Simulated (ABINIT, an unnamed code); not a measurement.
An input for ABINIT 10.8.3 (BiTeI (P3m1)):

```
acell 3*1.0 Angstrom
rprim 
  4.339000001720 -0.000000000399 0.000000000000
  -2.169500000514 3.757684228710 0.000000000000
  0.000000000000 0.000000000000 6.854000000000
ntypat 3
znucl 83 52 53
natom 3
typat 1 2 3
xred 
  -0.000000000000 -0.000000000000 0.921045105379
  0.666666666667 0.333333333333 0.674954300809
  0.333333333333 0.666666666667 0.223300583812
pp_dirpath "pseudos"
pseudos "Bi.upf, Te.upf, I.upf"
ecut 39
ngkpt 3 3 2
nshiftk 1
shiftk 0 0 0
kptopt 1
chksymbreak 0
istwfk *1
occopt 1
irdwfk 1
optdriver 3
nband 187
ecuteps 4.4
inclvkb 2
awtr 1
symchi 1
indata_prefix "in"
outdata_prefix "out"
tmpdata_prefix "tmp"
```

```sh
OMP_NUM_THREADS=1 mpirun -n 8 abinit run.abi > log
```

Question: How long will it take on 8 MPI ranks of Intel Xeon Platinum 8259CL at 2.50GHz (Skylake/Cascade Lake), shared host, and how much memory?

It took 73 s; on shared hardware allow 37 s to 2.4 min. Peak host memory was 2.6 GiB.

[Paths, hosts, dates, memory and timing lines, banners, echoed tables and standing remarks are left out of the program output.]

[Logs are printed without paths, hosts, clocks, repeated set-up lines and the standing remarks that a program may print on its own settings, such as how far it seeks lower states.]

[Runs of the session that timed out or met a known fault of the program may be left out.]

[Hosts, paths, dates, database ids (printed as entryN), source tags and the programs' standing remarks are cut or masked in the printed files.]

[G0W0 gaps are taken among the corrected bands and points alone; a level outside them can change the order at an edge.]

[Where the unnamed code stands beside ABINIT at settings called matched, ABINIT's density can come from a denser mesh and the files from another edition; pairs whose starting gaps differed by over 0.03 eV were left out, so agreement reads better than it is.]
